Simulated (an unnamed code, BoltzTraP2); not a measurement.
# Carriers in AgI

Wanted: the gap, valleys, effective masses and constant-relaxation-time transport of AgI.

Method: DFT LDA, scalar-relativistic, plane waves, PAW, in the unnamed code.

## Step 1: The starting structure

Symmetry: P4/nmm, No. 129, tetragonal system. Conventional cell: a = 4.580 Å, b = 4.580 Å, c = 6.000 Å, α = 90.00°, β = 90.00°, γ = 90.00°. Nearest to Ag lie 4 I at 2.91 Å and 4 Ag at 3.24 Å. Nearest to I lie 4 Ag at 2.91 Å. Farther neighbours and most contacts between anions are not listed.

Structure file:

```cif
data_structure
_symmetry_space_group_name_H-M 'P4/nmm:1'
_symmetry_Int_Tables_number 129
_cell_length_a 4.5800
_cell_length_b 4.5800
_cell_length_c 6.0000
_cell_angle_alpha 90.000
_cell_angle_beta 90.000
_cell_angle_gamma 90.000
_cell_volume 125.86
loop_
_atom_site_label
_atom_site_type_symbol
_atom_site_symmetry_multiplicity
_atom_site_Wyckoff_symbol
_atom_site_fract_x
_atom_site_fract_y
_atom_site_fract_z
_atom_site_occupancy
Ag1 Ag 2 a 0.00000 0.00000 0.00000 1
I1 I 2 c 0.50000 0.00000 0.30000 1
```

## Step 2: A first look on a coarse mesh

A cheap first run: it tells metal from semiconductor and sets the mesh and the occupations of what follows.

File input.yaml:

```yaml
crystal:
  lattice:
    - [4.58, 0.0, 0.0]
    - [0.0, 4.58, 0.0]
    - [0.0, 0.0, 6.0]
  atoms:
    - { symbol: Ag, position: [0.0, 0.0, 0.0] }
    - { symbol: Ag, position: [0.5, 0.5, 0.0] }
    - { symbol: I, position: [0.5, 0.0, 0.3] }
    - { symbol: I, position: [0.0, 0.5, 0.7] }
kpoints:
  mp_grid: { grid: [4, 4, 4] }
hamiltonian:
  xc: lda
scf:
  occupations: { method: gaussian, width: 0.05 }
output:
  forces: true
  stress: true
  eigenvalues: true
```

On the command line:

```bash
dft run input.yaml --threads 2 --pin off --max-ram 5120MiB --backend cpu --events-out ev --progress --plain --runs-dir out
```

Numbers of over 12 decimals in the logs are rounded to 6 here.

Log:

```text
Engine: dft, aarch64-unknown-linux-gnu
Pseudopotentials: kind: paw
Pseudopotential: Ag, paw, valence charge 19, recommended cutoff 420 eV (normal), Ag.paw
Pseudopotential: I, paw, valence charge 17, recommended cutoff 420 eV (normal), I.paw
Functional definition: SPW92
  exchange = slater_x
  correlation = pw_c
Crystal: 4 atoms, lattice volume = 125.858 Å³
Basis set: ecut = 420 eV, 2469 PW (Γ)
Bands: 44, of which v1, the nominal top of the filled ones, is band 36 counted from 1 (35 counted from 0)
Symmetry: 16 space group operations
Space group: P4/nmm (ITA 129), of the structure as read, at distance tolerance 5.0e-5 Å
k-points: 18 of 64
Non-local potential: Ag, projectors of the file, l = 0: 3, l = 1: 2, l = 2: 2, l = 3: 1
Non-local potential: I, projectors of the file, l = 0: 2, l = 1: 2, l = 2: 2, l = 3: 2
PAW form: soft (Blöchl's): semilocal exchange-correlation on the pseudo side does not see the compensation charge
PAW frozen core: Ag, regenerated for the run's functional, and the local potential with it (the file was generated under x = pbe(κ = 0.804, μ = 0.219515), c = pbe(β = 0.066725))
PAW frozen core: I, regenerated for the run's functional, and the local potential with it (the file was generated under x = pbe(κ = 0.804, μ = 0.219515), c = pbe(β = 0.066725))
PAW one-centre angular grid: Ag, 590 points (default); XC on 64 Gauss nodes
PAW one-centre angular grid: I, 590 points (default); XC on 64 Gauss nodes
Initial density: superposition of atomic densities (neutral atoms: chi_scale 0, normalization atom), corrected by the library's trained network
Initial wavefunctions: pseudopotential atomic-orbital guess
Functional: x = slater, c = lda
SCF iter   1: F=—  HF=-29628.444512 eV  |F-HF|=—  |Δ(HF+E_count)|=         —  Δρ=7.30e-3  dr2=5.23e-2  ethr=1.77e-3  ⟨swp⟩=8.0  Hψ=3432  notcnv=0  defer=10
preconditioner: auto → Resta (q_TF=auto, 2.486 Å⁻¹)  ε∞=5.4  [insulator: Δε(μ)=1.002 eV  Ē_g=9.519 eV  σ=0.050 eV  W_gap=1.00  n_scr=28 (ndim 8)  ℏωp=19.9 eV  f_vac=0.142  D(μ)=0.00/eV (n_scr^D=0)  ε∞_Penn≈5.4]
SCF iter   2: F=—  HF=-29628.430319 eV  |F-HF|=—  |Δ(HF+E_count)|=   1.42e-2  Δρ=2.77e-3  dr2=6.99e-3  ethr=7.26e-5  ⟨swp⟩=2.0  Hψ=1315  notcnv=0  defer=39
SCF iter   3: F=—  HF=-29628.428819 eV  |F-HF|=—  |Δ(HF+E_count)|=   1.50e-3  Δρ=1.18e-3  dr2=1.41e-3  ethr=9.71e-6  ⟨swp⟩=1.3  Hψ=754  notcnv=0  defer=23
automatic band count: iteration 3 solves 43 bands in place of 44: the levels show a gap, and the empty bands left out lie too high to hold charge; the band table lists the bands solved (type scf.n_extra_bands for more)
SCF iter   4: F=—  HF=-29628.428594 eV  |F-HF|=—  |Δ(HF+E_count)|=   2.25e-4  Δρ=2.00e-4  dr2=7.01e-5  ethr=1.96e-6  ⟨swp⟩=2.1  Hψ=1009  notcnv=0  defer=23
SCF iter   5: F=—  HF=-29628.428609 eV  |F-HF|=—  |Δ(HF+E_count)|=   1.48e-5  Δρ=6.13e-5  dr2=8.55e-6  ethr=9.73e-8  ⟨swp⟩=1.6  Hψ=857  notcnv=0  defer=23
SCF iter   6: F=—  HF=-29628.428611 eV  |F-HF|=—  |Δ(HF+E_count)|=   2.67e-6  Δρ=1.62e-5  dr2=5.42e-7  ethr=1.19e-8  ⟨swp⟩=2.3  Hψ=1034  notcnv=0  defer=23
SCF iter   7: F=-29628.428612 eV  HF=-29628.428612 eV  |F-HF|=1.37e-8  |Δ(HF+E_count)|=   3.12e-7  Δρ=4.09e-6  dr2=3.00e-8  ethr=1.39e-10  ⟨swp⟩=10.6  Hψ=3407  notcnv=0
SCF 1 converged in 7 iterations: F = -29628.428612 eV  dr2 = 3.00e-8
  greatest PAW one-centre occupation: 1.002 electrons in one spin orbital (limit 2), on the Ag atom at site 1 (counted from 0), in its partial waves of l = 0
SCF converged after 7 iterations
Free energy (F): -29628.428612 eV
Harris-Foulkes:  -29628.428612 eV  (|F-HF|=1.37e-8)
Internal energy: -29628.428612 eV  (E = F + TS)
E sigma→0 (E₀):  -29628.428612 eV
Fermi energy:    8.026156 eV
--- Per-component energies (eV) ---
  E_band       = -1505.684823
  E_kinetic    = 1433.707695
  E_local      = -10892.946324  (includes V_loc(G=0)·N_el)
  E_nonlocal   = 6.088692
  E_hartree    = 5170.339350
  E_xc         = -618.255010
  E_vxc        = -721.701115  (∫ρ·V_xc dr)
  E_paw        = -16864.381191  (= ΣΔE_a)
  E_vpaw       = -1671.510559  (= ΣTr[D̂ρ^β])
  E_aug_tail   = 0.000665  (compensation charges beyond the density's cutoff)
  E_ewald      = -7865.994535
  E_core_change = 3.012045  (= ΣΔE_core)
  E_smearing   = -0.000000  (= −TS)
  E_closure    = -0.000000  (closes the sum)
  Σ components = -29628.428612   (vs F -29628.428612, Δ=0.00e0)
--- Forces (eV/Å), atoms counted from 1 ---
  atom   1  Ag     0.00000000     0.00000000     0.00000000
  atom   2  Ag     0.00000000     0.00000000    -0.00000000
  atom   3  I      0.00000000     0.00000000    -0.67573842
  atom   4  I      0.00000000     0.00000000     0.67573842
  max |Σ_I F_I| component: 3.25e-19 eV/Å
--- Stress (GPa, compression-positive) ---
       -4.222610       0.000000       0.000000
        0.000000      -4.222610       0.000000
        0.000000       0.000000      -3.538002
  P = ⅓ Tr σ = -3.9944 GPa (-39.944 kbar)
--- Band table (eV; the first three rows and the last of 18) ---
  k-point 0: bands = [... 32 lower, 5.5944, 6.7106, 7.4931, 7.4931, 8.5576, 10.7085, 11.4622, 12.6658, ... 3 higher]
  k-point 1: bands = [... 32 lower, 5.8054, 6.4686, 7.1985, 7.1985, 9.4027, 10.8753, 11.5740, 12.7728, ... 3 higher]
  k-point 2: bands = [... 32 lower, 6.1764, 6.3491, 6.7526, 6.7526, 10.6111, 11.1868, 11.3123, 12.0181, ... 3 higher]
  k-point 17: bands = [... 32 lower, 5.1464, 5.1464, 5.8520, 5.8520, 11.9038, 11.9038, 12.4822, 12.4822, ... 3 higher]
```

Wall time 2.8 s (2 threads of Arm Neoverse V2, shared host); peak memory 0.39 GiB; 4.9 s of CPU time.

Reading the cycles: dr2 is the Hartree energy of the density residual (eV), the measure of convergence; HF is the Harris–Foulkes estimate of the energy, which meets the free energy F at convergence.

A gap read on the k-mesh alone can miss the band edges.

Numbers from this step:

- free energy: -29628.4286 eV
- pressure: -3.994 GPa
- energy per atom: -7407.1072 eV
- volume per atom: 31.46 Å³
- VBM k: 0, 0, 0
- CBM k: 0, 0, 0
- gap on the ground-state mesh: 1.064 eV
- direct gap on the ground-state mesh: 1.064 eV

Force by atom:

```csv
atom,x (eV/Å),y (eV/Å),z (eV/Å),size
Ag1,0.000,0.000,0.000,0.000
Ag2,0.000,0.000,0.000,0.000
I3,0.000,0.000,-0.676,0.676
I4,0.000,0.000,0.676,0.676
```

The cell starts stretched (-4.0 GPa), and the mesh shows a gap of 1.06 eV.

## Step 3: Run at the given cell

The cell keeps its given size, so that the results do not carry the functional's error in volume. The ions relax in it.

input.yaml, the sections that differ from step 2:

```yaml
kpoints:
  mp_grid: { grid: [6, 6, 6] }
scf:
  occupations: { method: gaussian, width: 0.02 }
output:
  forces: true
  stress: true
  eigenvalues: true
  populations: true
  write_density: true
  write_potential: true
  elf: true
  volumetric_format: npy
relax:
  adjacent_minimum: "off"
  f_tol: 0.001
  max_steps: 60
# crystal, hamiltonian: as in step 2
```

Log:

```text
Warning: output.stress: scf.convergence.dr2_threshold = 1e-9 eV (the default of a walk held to its f_tol) is looser than the 4e-10 eV advised for a printed stress (1e-10 eV for each atom of the cell: 4). What an SCF threshold leaves in a stress goes as its square root, and in the free energy as the threshold itself, and one threshold admits the most on a small cell: [figures from the program's tests cut] Every solve  [...]
[...]
Crystal: 4 atoms, lattice volume = 125.858 Å³
Basis set: ecut = 420 eV, 2469 PW (Γ)
Bands: 44, of which v1, the nominal top of the filled ones, is band 36 counted from 1 (35 counted from 0)
Symmetry: 16 space group operations
[...]
k-points: 40 of 216
[...]
SCF iter   1: F=—  HF=-29628.455841 eV  |F-HF|=—  |Δ(HF+E_count)|=         —  Δρ=7.37e-3  dr2=5.38e-2  ethr=1.77e-3  ⟨swp⟩=8.1  Hψ=7630  notcnv=0  defer=1
[...]
SCF iter   7: F=-29628.439561 eV  HF=-29628.439561 eV  |F-HF|=1.08e-8  |Δ(HF+E_count)|=   3.32e-7  Δρ=4.41e-6  dr2=3.53e-8  ethr=1.39e-10  ⟨swp⟩=14.9  Hψ=12330  notcnv=0
SCF 1 converged in 7 iterations: F = -29628.439561 eV  dr2 = 3.53e-8
[...]
relax step   1: F+E_penalty+E_count = -29628.43956057 eV  Δ(F+E_penalty+E_count) = +0.000e0 eV  max|allowed force component| = 6.786e-1 eV/Å  Δτ_max = 0.0000 Å  (7 SCF iters, dr2 threshold 1.00e-7 eV, accepted)
[...]
iter 1 solved again at ethr=2.58e-4 eV; its pass at ethr=3.10e-3 eV (dr2=1.86e-1 eV) is discarded
[...]
SCF iter   6: F=-29628.498500 eV  HF=-29628.498501 eV  |F-HF|=2.41e-7  |Δ(HF+E_count)|=   6.01e-6  Δρ=4.70e-5  dr2=2.46e-6  ethr=4.00e-8  ⟨swp⟩=17.4  Hψ=16171  notcnv=0
SCF 2 converged in 6 iterations: F = -29628.498500 eV  dr2 = 2.46e-6
relax step   2: F+E_penalty+E_count = -29628.49850028 eV  Δ(F+E_penalty+E_count) = -5.894e-2 eV  max|allowed force component| = 4.217e-1 eV/Å  Δτ_max = 0.1950 Å  (6 SCF iters, dr2 threshold 2.88e-5 eV, accepted)
SCF iter   1: F=—  HF=-29628.536756 eV  |F-HF|=—  |Δ(HF+E_count)|=         —  Δρ=4.75e-3  dr2=3.23e-2  ethr=3.96e-4  ⟨swp⟩=4.6  Hψ=4193  notcnv=0  defer=115
[...]
SCF iter   5: F=-29628.526666 eV  HF=-29628.526666 eV  |F-HF|=6.89e-7  |Δ(HF+E_count)|=   5.17e-6  Δρ=4.92e-5  dr2=4.99e-6  ethr=1.54e-8  ⟨swp⟩=15.7  Hψ=13901  notcnv=0
SCF 3 converged in 5 iterations: F = -29628.526666 eV  dr2 = 4.99e-6
relax step   3: F+E_penalty+E_count = -29628.52666555 eV  Δ(F+E_penalty+E_count) = -2.817e-2 eV  max|allowed force component| = 5.957e-2 eV/Å  Δτ_max = 0.0795 Å  (5 SCF iters, dr2 threshold 1.11e-5 eV, accepted)
[...]
relax step   4: F+E_penalty+E_count = -29628.52728621 eV  Δ(F+E_penalty+E_count) = -6.207e-4 eV  max|allowed force component| = 2.909e-4 eV/Å  Δτ_max = 0.0103 Å  (5 SCF iters, dr2 threshold 2.22e-7 eV, accepted)
[...]
SCF iter   4: F=-29628.527286 eV  HF=-29628.527286 eV  |F-HF|=7.28e-12  |Δ(HF+E_count)|=  1.82e-10  Δρ=2.67e-7  dr2=9.61e-11  ethr=1.39e-12  ⟨swp⟩=6.9  Hψ=7830  notcnv=0
SCF 5 converged in 4 iterations: F = -29628.527286 eV  dr2 = 9.61e-11
relax step   5: F+E_penalty+E_count = -29628.52728622 eV  Δ(F+E_penalty+E_count) = -7.130e-9 eV  max|allowed force component| = 2.904e-4 eV/Å  Δτ_max = 0.0000 Å  (4 SCF iters, accepted)
SCF converged after 4 iterations
Free energy (F): -29628.527286 eV
[...]
Internal energy: -29628.527286 eV  (E = F + TS)
E sigma→0 (E₀):  -29628.527286 eV
Fermi energy:    8.172466 eV
[...]
--- Forces (eV/Å), atoms counted from 1 ---
  atom   1  Ag     0.00000000     0.00000000    -0.00000000
  atom   2  Ag     0.00000000     0.00000000    -0.00000000
  atom   3  I      0.00000000     0.00000000    -0.00029039
  atom   4  I      0.00000000     0.00000000     0.00029039
  max |Σ_I F_I| component: 5.20e-18 eV/Å
--- Stress (GPa, compression-positive) ---
       -2.278876       0.000000       0.000000
        0.000000      -2.278876       0.000000
        0.000000       0.000000      -0.881427
  P = ⅓ Tr σ = -1.8131 GPa (-18.131 kbar)
--- Band table (eV; the first three rows and the last of 40) ---
  k-point 0: bands = [... 32 lower, 5.6102, 7.0630, 7.5401, 7.5401, 8.8046, 10.5815, 11.2020, 12.8744, ... 4 higher]
  k-point 1: bands = [... 32 lower, 5.6848, 6.8839, 7.4250, 7.4250, 9.2307, 10.6491, 11.2896, 13.0097, ... 4 higher]
  k-point 2: bands = [... 32 lower, 5.8703, 6.6604, 7.1633, 7.1633, 10.1120, 10.8300, 11.4098, 12.4520, ... 4 higher]
  k-point 39: bands = [... 32 lower, 5.1021, 5.1021, 5.7079, 5.7079, 12.2992, 12.2992, 12.6725, 12.6725, ... 4 higher]
--- Relaxed structure (5 steps of the walk, 5 accepted, 0 SCFs on fresh bases) ---
  F+E_penalty+E_count = -29628.52728622 eV   max|allowed force component| = 2.904e-4 eV/Å
  atoms:
    - { symbol: Ag, position: [0, 0, 1.1564823173178715e-18] }
    - { symbol: Ag, position: [0.5, 0.5, 1.1564823173178715e-18] }
    - { symbol: I, position: [0.5, 0, 0.279033] }
    - { symbol: I, position: [0, 0.5, 0.720967] }
--- Löwdin populations: 4 sites ---
  site symbol       q [e]
     0     Ag     18.5561
     1     Ag     18.5561
     2      I     17.2881
     3      I     17.2881
  spilling = 0.004329 (of n_electrons = 72.000000)
```

Wall time 28 s (2 threads); peak memory 0.48 GiB.

Step by step:

```csv
step,energy less that of the first step (eV),largest force component (eV/Å)
1,0.0000,0.6786
2,-0.0589,0.4217
3,-0.0871,0.0596
4,-0.0877,0.0003
5,-0.0877,0.0003
```

The run keeps the 16 symmetry operations that it works with, so distortions that break them were not tested.

The atoms that moved most (Å):

```csv
atom,dx,dy,dz,length
I4,0.000,0.000,0.126,0.126
I3,0.000,0.000,-0.126,0.126
```

Final coordinates:

```xyz
4
Lattice="4.5800 0.0000 0.0000 0.0000 4.5800 0.0000 0.0000 0.0000 6.0000" Properties=species:S:1:pos:R:3 pbc="T T T"
Ag    0.0000    0.0000    0.0000
Ag    2.2900    2.2900    0.0000
I     2.2900    0.0000    1.6742
I     0.0000    2.2900    4.3258
```

This step gave:

```yaml
free_energy: -29628.5273 eV
pressure: -1.813 GPa
energy_per_atom: -7407.1318 eV
gap_on_the_ground_state_mesh: 1.265 eV
direct_gap_on_the_ground_state_mesh: 1.265 eV
```

ELF in the ac plane at fractional y = 0.000, with atoms of Ag and I within 0.2 Å of it. It is the smooth field of the valence electrons, not physical close to the nuclei.

Ten even steps from '0' (0.01) to '9' (0.83), each cell a mean:
```
87521111112368
65421000011346
33221000001223
11110000000111
11000000000011
00000000000000
00000011100000
00001456531000
00025899874100
00268988898410
01488877788720
01588643578730
01587535368731
11377532367621
22257654677322
54225766764235
86423566642257
98521244321369
```
Columns run along a (4.6 Å), rows up along c (6.0 Å). Atoms in or near the plane, at fractional coordinates: Ag at (0.00, 0.00), I at (0.50, 0.28).

Electrostatic potential energy in the ac plane at fractional y = 0.000, with atoms of Ag and I within 0.2 Å of it. With pseudopotentials it is smooth inside the atoms' cores, unlike the true potential.

Ten even steps from '_' (-27 eV) to '@' (13 eV), each cell a mean:
```
____::##@@@@@@@@@@@@%%++..__
..::++%%@@@@@@@@@@@@@@##==..
++**%%@@@@@@@@@@@@@@@@%%##++
%%@@@@@@@@@@@@@@@@@@@@@@@@%%
@@@@@@@@@@@@@@@@@@@@@@@@@@@@
@@@@@@@@@@@@@@@@@@@@@@@@@@@@
@@@@@@@@@@@@@@@@@@@@@@@@@@@@
@@@@@@@@@@@@@@@@@@@@@@@@@@@@
@@@@@@@@@@@@@@%%@@@@@@@@@@@@
@@@@@@@@%%##**++**%%@@@@@@@@
@@@@@@@@##========++%%@@@@@@
@@@@@@%%++==##%%**--**@@@@@@
@@@@@@##==++@@@@%%==++%%@@@@
@@@@@@##====@@@@##--++%%@@@@
##%%%%%%**--==++====##%%%%##
::--**%%%%**====++##%%##++::
____--##%%%%%%##%%%%%%**::__
____::##%%@@@@@@@@@@%%++..__
```
Columns run along a (4.6 Å; values clipped at the 3rd and 97th percentile), rows up along c (6.0 Å). Atoms in or near the plane, at fractional coordinates: Ag at (0.00, 0.00), I at (0.50, 0.28).

Valence density in the ac plane at fractional y = 0.000, with atoms of Ag and I within 0.2 Å of it. It is the smooth field of the valence electrons, not physical close to the nuclei.

Ten steps, logarithmic in the rise over the least value, from '0' (0 e/Å³) to '9' (19 e/Å³), each cell a mean:
```
98521000001378
76410000001257
43210000000123
11000000000011
00000000000000
00000000000000
00000000000000
00000000000000
00000111100000
00001223221000
00012355432000
00013588742100
00123699853100
11123689843111
22123466532112
65322233322245
87521122111368
98621111111479
```
Columns run along a (4.6 Å), rows up along c (6.0 Å). Atoms in or near the plane, at fractional coordinates: Ag at (0.00, 0.00), I at (0.50, 0.28).

## Step 4: Bands over the whole zone

A mesh of 12×12×10 points at fixed density shows where the extrema lie and feeds the interpolation.

File input.yaml:

```yaml
crystal:
  lattice:
    - [4.58, 0.0, 0.0]
    - [0.0, 4.58, 0.0]
    - [0.0, 0.0, 6.0]
  atoms:
    - { symbol: Ag, position: [0.0, 0.0, 0.0] }
    - { symbol: Ag, position: [0.5, 0.5, 0.0] }
    - { symbol: I, position: [0.5, 0.0, 0.2790326551] }
    - { symbol: I, position: [0.0, 0.5, 0.7209673449] }
kpoints:
  mp_grid: { grid: [6, 6, 6] }
  band_path:
    path:
      - [[0.0, 0.0, 0.0], [0.0, 0.5, 0.0], [0.5, 0.5, 0.0], [0.0, 0.0, 0.0], [0.0, 0.0, 0.5], [0.0, 0.5, 0.5], [0.5, 0.5, 0.5], [0.0, 0.0, 0.5]]
      - [[0.0, 0.5, 0.0], [0.0, 0.5, 0.5]]
      - [[0.5, 0.5, 0.0], [0.5, 0.5, 0.5]]
    npoints: 8
hamiltonian:
  xc: lda
scf:
  occupations: { method: gaussian, width: 0.01 }
  n_extra_bands: 10
output:
  eigenvalues: true
  boltztrap: { nscf_kmesh: [12, 12, 10] }
checkpoint:
  read: start.run
  write: ck
  compress: false
  write_wavefunctions: false
  write_every: 100000
```

Log:

```text
[...]
Crystal: 4 atoms, lattice volume = 125.858 Å³
Basis set: ecut = 420 eV, 2469 PW (Γ)
Bands: 46, of which v1, the nominal top of the filled ones, is band 36 counted from 1 (35 counted from 0)
Symmetry: 16 space group operations
[...]
k-points: 40 of 216
[...]
SCF iter   1: F=—  HF=-29628.527287 eV  |F-HF|=—  |Δ(HF+E_count)|=         —  Δρ=7.69e-7  dr2=8.21e-10  ethr=4.68e-7  ⟨swp⟩=4.1  Hψ=13169  notcnv=0
eigensolver tolerance schedule: the retry pair's looser diagonalisation over-reported the residual by 410067.95 of it (diagonalisation noise at an unbounded share of the residual, at the tolerance the schedule requests for it); recorded, not acted on — ethr = c·dr2/N_el stays at c = 1.0e-1
[...]
SCF iter   2: F=—  HF=-29628.527286 eV  |F-HF|=—  |Δ(HF+E_count)|=   3.20e-7  Δρ=3.73e-7  dr2=1.50e-10  ethr=1.14e-12  ⟨swp⟩=7.1  Hψ=7399  notcnv=0
SCF iter   3: F=-29628.527286 eV  HF=-29628.527286 eV  |F-HF|=7.28e-12  |Δ(HF+E_count)|=  1.46e-11  Δρ=2.41e-7  dr2=6.60e-11  ethr=1.00e-12  ⟨swp⟩=1.0  Hψ=3840  notcnv=0
SCF 1 converged in 3 iterations: F = -29628.527286 eV  dr2 = 6.60e-11
[...]
NSCF: frozen V_eff on 75 k-points
[...]
SCF converged after 3 iterations
Free energy (F): -29628.527286 eV
[...]
Internal energy: -29628.527286 eV  (E = F + TS)
E sigma→0 (E₀):  -29628.527286 eV
Fermi energy:    8.172382 eV
[...]
--- Band table (eV; the first three rows and the last of 40) ---
  k-point 0: bands = [... 32 lower, 5.6102, 7.0630, 7.5401, 7.5401, 8.8046, 10.5815, 11.2020, 12.8744, ... 6 higher]
  k-point 1: bands = [... 32 lower, 5.6848, 6.8839, 7.4250, 7.4250, 9.2307, 10.6491, 11.2896, 13.0097, ... 6 higher]
  k-point 2: bands = [... 32 lower, 5.8703, 6.6604, 7.1633, 7.1633, 10.1120, 10.8300, 11.4098, 12.4520, ... 6 higher]
  k-point 39: bands = [... 32 lower, 5.1021, 5.1021, 5.7079, 5.7079, 12.2992, 12.2992, 12.6725, 12.6725, ... 6 higher]
```

Wall time 23 s (2 threads); peak memory 0.65 GiB.

The electronic bands at the labelled points (eV, zero at the Fermi level of the run; v1 is the highest filled band, c1 the lowest empty one):

```csv
point,v4,v3,v2,v1,c1,c2,c3,c4
Γ,-2.56,-1.11,-0.63,-0.63,0.63,2.41,3.03,4.70
halfway,-2.06,-1.57,-1.41,-0.83,1.85,2.85,3.51,5.25
X,-1.94,-1.94,-1.37,-1.37,3.00,3.00,4.37,4.37
halfway,-2.07,-2.07,-2.02,-2.02,3.01,3.01,3.79,3.79
M,-2.67,-2.67,-2.35,-2.35,2.73,2.73,2.82,2.82
halfway,-2.59,-1.79,-1.62,-1.39,2.44,2.99,4.03,5.10
Γ,-2.56,-1.11,-0.63,-0.63,0.63,2.41,3.03,4.70
halfway,-2.40,-1.42,-0.87,-0.87,1.48,2.56,3.19,4.60
Z,-2.18,-1.59,-1.17,-1.17,2.61,2.80,3.10,3.95
halfway,-1.73,-1.33,-1.26,-1.17,2.31,2.37,4.66,4.95
R,-1.28,-1.28,-1.19,-1.19,1.84,1.84,5.33,5.33
halfway,-2.30,-2.30,-1.62,-1.62,3.07,3.07,4.54,4.54
A,-3.07,-3.07,-2.46,-2.46,4.13,4.13,4.50,4.50
halfway,-2.35,-2.09,-1.50,-1.05,2.69,3.61,3.72,5.33
Z,-2.18,-1.59,-1.17,-1.17,2.61,2.80,3.10,3.95
jump to X,-1.94,-1.94,-1.37,-1.37,3.00,3.00,4.37,4.37
halfway,-1.57,-1.57,-1.33,-1.33,2.37,2.37,4.82,4.82
R,-1.28,-1.28,-1.19,-1.19,1.84,1.84,5.33,5.33
jump to M,-2.67,-2.67,-2.35,-2.35,2.73,2.73,2.82,2.82
halfway,-2.85,-2.85,-2.43,-2.43,3.40,3.40,3.40,3.40
A,-3.07,-3.07,-2.46,-2.46,4.13,4.13,4.50,4.50
```

On this path the gap is direct, 1.26 eV, with the valence top at Γ and the conduction bottom at Γ.

(Continued in part 2 of 3.)

[Launcher and loader lines and one remark on files are left out of these logs.]

[Logs are printed without paths, hosts, clocks, repeated set-up lines and the standing remarks that a program may print on its own settings, such as how far it seeks lower states.]

[Hosts, paths, dates, database ids (printed as entryN), source tags and the programs' standing remarks are cut or masked in the printed files.]
